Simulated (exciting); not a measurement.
Consider AgI, space group Fm-3m.

```cif
data_structure
_symmetry_space_group_name_H-M 'P 1'
_symmetry_Int_Tables_number 1
_cell_length_a 4.2900
_cell_length_b 4.2900
_cell_length_c 4.2900
_cell_angle_alpha 60.000
_cell_angle_beta 60.000
_cell_angle_gamma 60.000
_cell_volume 55.83
loop_
_atom_site_label
_atom_site_type_symbol
_atom_site_fract_x
_atom_site_fract_y
_atom_site_fract_z
_atom_site_occupancy
I1 I 0.50000 0.50000 0.50000 1
Ag2 Ag 0.00000 0.00000 0.00000 1
```

Absorber: atom 1, with 6 Ag at 3.03 Å (octahedral, site symmetry m-3m). Method: exciting, all-electron LAPW+lo, LDA, exchange and screened direct term (singlet BSE), 4×4×4 shifted k points, 21 conduction bands, |G+q| up to 3 bohr⁻¹ (2 in the exchange term), full RPA screening with nempty = 45, Lorentzian half width 1.54 eV.

Predict the I L₃ near-edge structure at this level.

Bound core exciton? Undecided on this mesh: the first bright state (over 5 % of the brightest) lies at 0.10 eV from the Kohn–Sham onset and at -0.30 eV from the lowest bare transition of its own mesh. Maxima (height): 5.4 eV (0.71) and 12.0 eV (1.00).

Energy from the Kohn–Sham onset, core level to the lowest empty state found on the meshes used; Im ε in relative units:

```csv
E (eV),Im ε
-8.5,0.03
-8.0,0.03
-7.5,0.03
-7.0,0.03
-6.5,0.04
-6.0,0.04
-5.5,0.04
-5.0,0.04
-4.5,0.05
-4.0,0.05
-3.5,0.06
-3.0,0.07
-2.5,0.08
-2.0,0.09
-1.5,0.10
-1.0,0.12
-0.5,0.15
0.0,0.18
0.5,0.22
1.0,0.26
1.5,0.30
2.0,0.35
2.5,0.40
3.0,0.46
3.5,0.52
4.0,0.59
4.5,0.65
5.0,0.70
5.5,0.71
6.0,0.69
6.5,0.68
7.0,0.66
7.5,0.67
8.0,0.69
8.5,0.73
9.0,0.78
9.5,0.83
10.0,0.88
10.5,0.93
11.0,0.96
11.5,0.99
12.0,1.00
12.5,0.99
13.0,0.96
13.5,0.93
14.0,0.90
14.5,0.88
15.0,0.87
15.5,0.85
16.0,0.83
16.5,0.80
17.0,0.78
17.5,0.77
18.0,0.76
18.5,0.76
19.0,0.76
19.5,0.74
20.0,0.71
```

Binding energies aren't converged on 64 k points, and fine structure above the first lines is partly noise of the mesh. Exchange and the short-range direct term aren't converged in the kernel cutoff. The zero comes from the unshifted 4×4×4 ground-state mesh; it is exact only where the band minimum lies on that mesh. The conduction states carry no spin here, so the exchange coupling to the spinor core hole is only partly held. This core level is treated alone, with no coupling to its spin–orbit partner. The Kohn–Sham onset, 4471 eV, is no photon energy (tabulated edge of the element: 4557 eV): the scale needs a rigid shift. Bands and screening come from semilocal DFT, whose small gap overscreens. Vibrations and energy-dependent lifetimes are left out. The structure is a published determination, not relaxed.

Wall times in the study that this comes from, which may hold more runs than are used here (exciting, LDA, LAPW, AgI, 2 atoms, k-mesh 4×4×4), all on 2 MPI ranks of Intel Xeon at 2.50GHz (Skylake/Cascade Lake), shared host:

| run | empty bands | runs | wall time |
| --- | --- | --- | --- |
| SCF | – | 2 | 68 to 72 s each |
| core-level BSE | 21 | 1 | 46 min |

Each time is that of one step. Some steps read the files of earlier runs, which need not all be listed here.

[Banner, clock and machine lines of the logs are left out without a mark of their own.]

[Logs are printed without paths, hosts, clocks, repeated set-up lines and the standing remarks that a program may print on its own settings, such as how far it seeks lower states.]

[Hosts, paths, dates, database ids (printed as entryN), source tags and the programs' standing remarks are cut or masked in the printed files.]
